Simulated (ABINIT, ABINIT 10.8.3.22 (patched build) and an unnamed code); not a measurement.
**CsI (Pm-3m): Bethe-Salpeter spectra with ABINIT**

Aim: the absorption spectrum of CsI (Pm-3m) with electron-hole interaction, and what each part of the kernel does.

Calculated with ABINIT 10.8.3.22 (patched build) and the unnamed code; LDA and many-body steps on it, plane waves.

Report form: the programs' logs are mostly left out.

## 1. Starting point

Symmetry: Pm-3m, No. 221, cubic system. Conventional cell: a = 4.567 Å, b = 4.567 Å, c = 4.567 Å, α = 90.00°, β = 90.00°, γ = 90.00°. Nearest to Cs lie 8 I at 3.95 Å. Nearest to I lie 8 Cs at 3.95 Å. Farther neighbours and most contacts between anions are not listed.

The cell and positions come from the Crystallography Open Database and are kept as given unless a step says otherwise. Spin-orbit coupling is left out unless a step names it.

## 2. Empty states on the mesh, 2×2×2 mesh, 58 bands

This step: ABINIT 10.8.3.22 (patched build); DFT, LDA, plane waves, norm-conserving pseudopotentials.

The sums over transitions need many empty states on a uniform mesh; this step solves for them.

run.abi reads:

```
acell 3*1.0 Angstrom
rprim 
  4.566700000000 0.000000000000 0.000000000000
  0.000000000000 4.566700000000 0.000000000000
  0.000000000000 0.000000000000 4.566700000000
ntypat 2
znucl 55 53
natom 2
typat 1 2
xred 
  0.000000000000 0.000000000000 0.000000000000
  0.500000000000 0.500000000000 0.500000000000
pp_dirpath "pseudos"
pseudos "Cs.upf, I.upf"
ecut 31
ngkpt 2 2 2
nshiftk 1
shiftk 0 0 0
kptopt 1
chksymbreak 0
iscf -2
irdden 1
istwfk *1
nband 58
nbdbuf 4
tolwfr 1e-09
nstep 60
prtvol 0
indata_prefix "in"
outdata_prefix "out"
tmpdata_prefix "tmp"
```

On the command line:

```bash
> abinit run.abi > log
```

The job ended (1 MPI rank of Arm Neoverse V2, shared host).

This step gave:

```yaml
gap: 3.524 eV
k_of_the_valence_top: 0.5, 0.5, 0
k_of_the_conduction_bottom: 0, 0, 0
least_direct_gap: 3.612 eV
k_points_computed: 4
lowest_point_of_the_top_converged_band_above_the_valence_top: 29.50 eV
```

On this mesh the gap is 3.524 eV.

The density comes from a self-consistent run that is not shown.

## 3. Screening, 2×2×2 mesh, 54 bands, screening to 98 eV

The RPA dielectric matrix is built and inverted for each q.

This step: RPA screening on LDA, plane waves, norm-conserving pseudopotentials.

Changes to run.abi since step 2:

```diff
@@ -20,10 +20,11 @@
 chksymbreak 0
-iscf -2
-irdden 1
 istwfk *1
-nband 58
-nbdbuf 4
-tolwfr 1e-09
-nstep 60
-prtvol 0
+occopt 1
+irdwfk 1
+optdriver 3
+nband 54
+ecuteps 3.6
+inclvkb 2
+awtr 1
+symchi 1
 indata_prefix "in"
```

On the command line:

```bash
> abinit run.abi > log
```

Numbers from this step:

```
ε∞ with local fields, on this mesh, along the program's q direction : 4.195
the same without local fields                                       : 5.013
plasma frequency                                                    : 15.22 eV
plane waves in the screening matrix                                 : 203
```

Local fields lower ε∞ by 16 %. On a Γ-centred mesh this coarse the value itself is usually too large, while a short band sum pulls it down.

## 4. Self-energy, 2×2×2 mesh, 54 bands, screening to 98 eV

The self-energy is evaluated for the states that the input lists, and the levels follow from it, in one-shot runs by the linearised quasiparticle equation.

This step: G0W0 on LDA, plane waves, norm-conserving pseudopotentials.

Changes to run.abi since step 3:

```diff
@@ -23,8 +23,17 @@
 irdwfk 1
-optdriver 3
+optdriver 4
 nband 54
+gwcalctyp 0
+ecutsigx 31
+symsigma 1
+nkptgw 2
+kptgw 
+  0.5000000000 0.5000000000 0.0000000000
+  0.0000000000 0.0000000000 0.0000000000
+bdgw 
+  6 10
+  6 11
 ecuteps 3.6
-inclvkb 2
-awtr 1
-symchi 1
+irdscr 1
+ppmodel 1
 indata_prefix "in"
```

On the command line:

```bash
> abinit run.abi > log
```

This step gave:

```
G0W0 gap on the points computed              : 5.311 eV
starting gap on the mesh                     : 3.524 eV
k of the valence top                         : 0.5, 0.5, 0
k of the conduction bottom                   : 0, 0, 0
least direct G0W0 gap on the computed points : 5.405 eV
```

The gap on the mesh goes from 3.52 eV to 5.31 eV, a correction of +1.79 eV.

The gap opens by 1.787 eV; the next steps shift the empty bands rigidly by 1.787 eV.

## 5. Excitons

Light makes an electron and a hole together. The Bethe-Salpeter equation adds their screened attraction and their exchange, in a window of bands around the gap.

This step: Bethe-Salpeter equation on LDA with a scissors shift, plane waves, norm-conserving pseudopotentials.

Changes to run.abi since step 4:

```diff
@@ -23,17 +23,17 @@
 irdwfk 1
-optdriver 4
-nband 54
-gwcalctyp 0
-ecutsigx 31
-symsigma 1
-nkptgw 2
-kptgw 
-  0.5000000000 0.5000000000 0.0000000000
-  0.0000000000 0.0000000000 0.0000000000
-bdgw 
-  6 10
-  6 11
+optdriver 99
+bs_calctype 1
+mbpt_sciss 1.787 eV
+bs_loband 6
+nband 15
+bs_exchange_term 1
+bs_coulomb_term 11
+bs_coupling 0
+bs_algorithm 1
+bs_freq_mesh 0 11 0.1 eV
+zcut 0.15 eV
 ecuteps 3.6
+ecutwfn 15.5
+inclvkb 2
 irdscr 1
-ppmodel 1
 indata_prefix "in"
```

On the command line:

```bash
> abinit run.abi > log
```

Numbers from this step:

| Property | Result |
| --- | --- |
| direct gap of the transition levels | 5.399 eV |
| transitions in the window | 168 |
| first strong exciton (over a fiftieth of the strongest listed) | 4.427 eV |
| lowest state | 4.427 eV |
| binding of the lowest state below the direct gap | 0.9724 eV |
| Coulomb term of one mesh cell | 1.067 eV |

The binding is 0.91 times the screened Coulomb term of one mesh cell (1.07 eV), so it is not shown settled.

The lowest state lies at 4.427 eV, 0.972 eV under the direct gap.

Lines within 3 meV are set at the lowest of them, and the highest group, which the list may cut short, is left out. Lines of the exciton spectrum (strongest = 100):

```tsv
position (eV)	lines merged	oscillator strength, relative
4.427	3	100
4.887	3	0.0
4.926	3	0.0
4.942	3	31
5.586	3	31
```

The ε₂ has structure finer than the step of the table below, so its rows give means over 0.5 eV, whole bins alone (the curve runs from 0 to 10.9 eV). Peaks (eV: height): BSE 4.40: 14.5, 5.80: 9.40, 7.90: 10.4, 8.80: 3.42; no electron-hole interaction 5.40: 8.46, 6.60: 13.1, 7.80: 5.34, 8.60: 12.7, 9.60: 3.48; Kohn-Sham, no shift 3.60: 8.38, 4.80: 13.2, 6.00: 5.39, 6.80: 12.4, 7.80: 3.48, 10.30: 2.00.

Mean over the three Cartesian directions of q; broadening 0.15 eV; transition window only. Limits: finite bands, cutoff and mesh; no spin-orbit coupling; coarse k mesh; exciton not shown settled in the k mesh. The ε₂ by photon energy; means over each step:

```tsv
photon energy (eV)	BSE	no electron-hole interaction	Kohn-Sham, no shift
0.5	0.0147	0.00765	0.0211
1.0	0.0313	0.0159	0.0460
1.5	0.0524	0.0255	0.0806
2.0	0.0830	0.0374	0.139
2.5	0.134	0.0535	0.265
3.0	0.236	0.0771	0.752
3.5	0.523	0.116	4.92
4.0	2.50	0.191	4.39
4.5	9.34	0.391	6.03
5.0	4.47	1.73	7.24
5.5	5.32	5.63	2.34
6.0	5.74	3.94	4.02
6.5	1.77	9.32	6.35
7.0	2.79	3.41	7.06
7.5	3.72	3.05	1.87
8.0	6.13	4.49	2.26
8.5	1.88	8.84	1.23
9.0	2.20	3.23	0.287
9.5	1.86	2.36	0.208
10.0	0.358	1.87	0.654
10.5	0.234	0.581	1.10
```

## 6. Triplet (no exchange term)

Changes to run.abi since step 5:

```diff
@@ -27,4 +27,4 @@
 bs_loband 6
-nband 15
-bs_exchange_term 1
+nband 12
+bs_exchange_term 0
 bs_coulomb_term 11
@@ -32,3 +32,3 @@
 bs_algorithm 1
-bs_freq_mesh 0 11 0.1 eV
+bs_freq_mesh 0 9 0.05 eV
 zcut 0.15 eV
```

On the command line:

```bash
> abinit run.abi > log
```

The lowest triplet lies at 4.323 eV; without spin-orbit coupling triplets are dark, so no spectrum is read.

## 7. Beyond Tamm-Dancoff

Changes to run.abi since step 6:

```diff
@@ -28,5 +28,5 @@
 nband 12
-bs_exchange_term 0
+bs_exchange_term 1
 bs_coulomb_term 11
-bs_coupling 0
+bs_coupling 1
 bs_algorithm 1
```

On the command line:

```bash
> abinit run.abi > log
```

Numbers from this step:

```
direct gap of the transition levels              : 5.399 eV
transitions in the window                        : 96
lowest state                                     : 4.43 eV
binding of the lowest state below the direct gap : 0.9692 eV
Coulomb term of one mesh cell                    : 1.067 eV
```

The binding is 0.91 times the screened Coulomb term of one mesh cell (1.07 eV), so it is not shown settled.

The lowest state lies at 4.430 eV, 0.969 eV under the direct gap.

## 8. RPA with local fields (no direct term)

Changes to run.abi since step 7:

```diff
@@ -27,8 +27,8 @@
 bs_loband 6
-nband 12
+nband 15
 bs_exchange_term 1
-bs_coulomb_term 11
-bs_coupling 1
-bs_algorithm 1
-bs_freq_mesh 0 9 0.05 eV
+bs_coulomb_term 0
+bs_coupling 0
+bs_algorithm 2
+bs_freq_mesh 0 11 0.1 eV
 zcut 0.15 eV
@@ -38,2 +38,4 @@
 irdscr 1
+bs_haydock_niter 300
+bs_haydock_tol -0.02 0
 indata_prefix "in"
```

On the command line:

```bash
> abinit run.abi > log
```

Numbers from this step:

| Property | Result |
| --- | --- |
| direct gap of the transition levels | 5.399 eV |
| transitions in the window | 168 |

The ε₂ has structure finer than the step of the table below, so its rows give means over 0.25 eV, whole bins alone (the curve runs from 0 to 10.9 eV). Peaks (eV: height): BSE 5.400: 6.70, 6.700: 8.43, 8.900: 13.2, 9.700: 4.05, 10.500: 7.85; no electron-hole interaction 5.400: 8.46, 6.600: 13.1, 7.800: 5.34, 8.600: 12.7, 9.600: 3.48; Kohn-Sham, no shift 3.600: 8.38, 4.800: 13.2, 6.000: 5.39, 6.800: 12.4, 7.800: 3.48, 10.300: 2.00.

Mean over the three Cartesian directions of q; broadening 0.15 eV; transition window only. Limits: finite bands, cutoff and mesh; no spin-orbit coupling; coarse k mesh. ε₂ against photon energy; means over each step:

```tsv
photon energy (eV)	BSE	no electron-hole interaction	Kohn-Sham, no shift
0.25	0.00309	0.00377	0.0103
0.50	0.00621	0.00763	0.0210
0.75	0.00945	0.0116	0.0326
1.00	0.0128	0.0159	0.0457
1.25	0.0165	0.0204	0.0610
1.50	0.0205	0.0254	0.0799
1.75	0.0249	0.0309	0.104
2.00	0.0299	0.0373	0.137
2.25	0.0357	0.0446	0.184
2.50	0.0424	0.0532	0.258
2.75	0.0506	0.0637	0.390
3.00	0.0605	0.0766	0.683
3.25	0.0731	0.0931	1.62
3.50	0.0896	0.115	5.46
3.75	0.112	0.145	5.65
4.00	0.144	0.188	4.46
4.25	0.195	0.256	3.61
4.50	0.282	0.375	5.07
4.75	0.461	0.627	11.5
5.00	0.976	1.40	6.97
5.25	3.30	4.77	2.46
5.50	5.65	6.14	2.27
5.75	2.99	4.37	2.98
6.00	2.54	3.84	4.57
6.25	2.39	4.36	3.95
6.50	6.05	10.9	6.33
6.75	7.94	8.13	9.91
7.00	3.66	2.77	7.15
7.25	2.00	2.19	2.22
7.50	2.28	2.82	1.59
7.75	2.04	4.49	2.78
8.00	2.34	3.88	2.05
8.25	3.30	5.97	2.00
8.50	3.89	9.19	1.16
8.75	7.67	8.34	0.447
9.00	8.94	2.58	0.274
9.25	2.95	1.54	0.213
9.50	2.46	2.61	0.201
9.75	3.37	2.25	0.249
10.00	2.06	1.96	0.531
10.25	3.80	1.36	1.54
10.50	6.47	0.502	1.10
10.75	2.26	0.291	0.325
```

## 9. Dielectric constant by perturbation theory

This step: unnamed code; DFT, LDA, linear response to an electric field, plane waves, PAW.

ε∞ sets how strongly the crystal screens. Perturbation theory gives it with local fields and without a sum over empty bands.

input.yaml reads:

```yaml
crystal:
  lattice:
    - [4.5667, 0.0, 0.0]
    - [0.0, 4.5667, 0.0]
    - [0.0, 0.0, 4.5667]
  atoms:
    - { symbol: Cs, position: [0.0, 0.0, 0.0] }
    - { symbol: I, position: [0.5, 0.5, 0.5] }
kpoints:
  mp_grid: { grid: [6, 6, 6] }
hamiltonian:
  xc: lda
scf:
  occupations: { method: fixed }
dielectric: {}
```

On the command line:

```bash
> dft run input.yaml --threads 1 --pin off --max-ram 1382MiB --backend cpu --events-out ev --progress --plain --runs-dir out
```

It took 25 s on 1 thread; peak memory 0.56 GiB.

The field response gives a mean ε∞ of 3.42, which the model screening below takes as its input.

## 10. Model screening

This step: ABINIT 10.8.3.22 (patched build); Bethe-Salpeter equation on LDA with a scissors shift, plane waves, norm-conserving pseudopotentials.

Changes to run.abi since step 8:

```diff
@@ -29,3 +29,3 @@
 bs_exchange_term 1
-bs_coulomb_term 0
+bs_coulomb_term 21
 bs_coupling 0
@@ -37,3 +37,4 @@
 inclvkb 2
-irdscr 1
+mdf_epsinf 3.42
+irdden 1
 bs_haydock_niter 300
```

On the command line:

```bash
> abinit run.abi > log
```

This step gave:

- direct gap of the transition levels: 5.399 eV
- transitions in the window: 168
- Coulomb term of one mesh cell: 1.308 eV

## 11. Empty states on the mesh, 4×4×4 mesh, 22 bands

This step: DFT, LDA, plane waves, norm-conserving pseudopotentials.

run.abi reads:

```
acell 3*1.0 Angstrom
rprim 
  4.566700000000 0.000000000000 0.000000000000
  0.000000000000 4.566700000000 0.000000000000
  0.000000000000 0.000000000000 4.566700000000
ntypat 2
znucl 55 53
natom 2
typat 1 2
xred 
  0.000000000000 0.000000000000 0.000000000000
  0.500000000000 0.500000000000 0.500000000000
pp_dirpath "pseudos"
pseudos "Cs.upf, I.upf"
ecut 31
ngkpt 4 4 4
nshiftk 1
shiftk 0.11 0.21 0.31
kptopt 3
chksymbreak 0
iscf -2
irdden 1
istwfk *1
nband 22
nbdbuf 4
tolwfr 1e-09
nstep 60
prtvol 0
indata_prefix "in"
outdata_prefix "out"
tmpdata_prefix "tmp"
```

On the command line:

```bash
> abinit run.abi > log
```

Numbers from this step:

- gap: 3.798 eV
- k of the valence top: 0.0275, -0.4475, -0.4225
- k of the conduction bottom: 0.0275, 0.0525, 0.0775
- least direct gap: 3.874 eV
- k points computed: 64
- lowest point of the top converged band, above the valence top: 10.05 eV

On this mesh the gap is 3.798 eV.

## 12. Denser, shifted k mesh (4×4×4)

This step: Bethe-Salpeter equation on LDA with a scissors shift, plane waves, norm-conserving pseudopotentials.

Changes to run.abi since step 11:

```diff
@@ -20,10 +20,23 @@
 chksymbreak 0
-iscf -2
+istwfk *1
+occopt 1
+irdwfk 1
+optdriver 99
+bs_calctype 1
+mbpt_sciss 1.787 eV
+bs_loband 6
+nband 15
+bs_exchange_term 1
+bs_coulomb_term 21
+bs_coupling 0
+bs_algorithm 2
+bs_freq_mesh 0 12 0.1 eV
+zcut 0.15 eV
+ecuteps 3
+ecutwfn 15.5
+inclvkb 2
+mdf_epsinf 3.42
 irdden 1
-istwfk *1
-nband 22
-nbdbuf 4
-tolwfr 1e-09
-nstep 60
-prtvol 0
+bs_haydock_niter 300
+bs_haydock_tol -0.02 0
 indata_prefix "in"
```

On the command line:

```bash
> abinit run.abi > log
```

Numbers from this step:

* direct gap of the transition levels: 5.661 eV
* transitions in the window: 1344
* Coulomb term of one mesh cell: 0.6542 eV

## 13. Empty states on the mesh, 4×4×4 mesh, 22 bands

This step: DFT, LDA, plane waves, norm-conserving pseudopotentials.

Changes to run.abi since step 12:

```diff
@@ -20,23 +20,10 @@
 chksymbreak 0
+iscf -2
+irdden 1
 istwfk *1
-occopt 1
-irdwfk 1
-optdriver 99
-bs_calctype 1
-mbpt_sciss 1.787 eV
-bs_loband 6
-nband 15
-bs_exchange_term 1
-bs_coulomb_term 21
-bs_coupling 0
-bs_algorithm 2
-bs_freq_mesh 0 12 0.1 eV
-zcut 0.15 eV
-ecuteps 3
-ecutwfn 15.5
-inclvkb 2
-mdf_epsinf 3.42
-irdden 1
-bs_haydock_niter 300
-bs_haydock_tol -0.02 0
+nband 22
+nbdbuf 4
+tolwfr 1e-09
+nstep 60
+prtvol 0
 indata_prefix "in"
```

On the command line:

```bash
> abinit run.abi > log
```

This step gave:

```yaml
gap: 3.798 eV
k_of_the_valence_top: 0.0275, -0.4475, -0.4225
k_of_the_conduction_bottom: 0.0275, 0.0525, 0.0775
least_direct_gap: 3.874 eV
k_points_computed: 64
lowest_point_of_the_top_converged_band_above_the_valence_top: 10.05 eV
```

On this mesh the gap is 3.798 eV.

[end of part 1 of 2]

[Paths, hosts, dates, memory and timing lines, banners, echoed tables and standing remarks are left out of the program output.]

[Logs are printed without paths, hosts, clocks, repeated set-up lines and the standing remarks that a program may print on its own settings, such as how far it seeks lower states.]

[Runs of the session that timed out or met a known fault of the program may be left out.]

[Hosts, paths, dates, database ids (printed as entryN), source tags and the programs' standing remarks are cut or masked in the printed files.]

[G0W0 gaps are taken among the corrected bands and points alone; a level outside them can change the order at an edge.]

[Where the unnamed code stands beside ABINIT at settings called matched, ABINIT's density can come from a denser mesh and the files from another edition; pairs whose starting gaps differed by over 0.03 eV were left out, so agreement reads better than it is.]
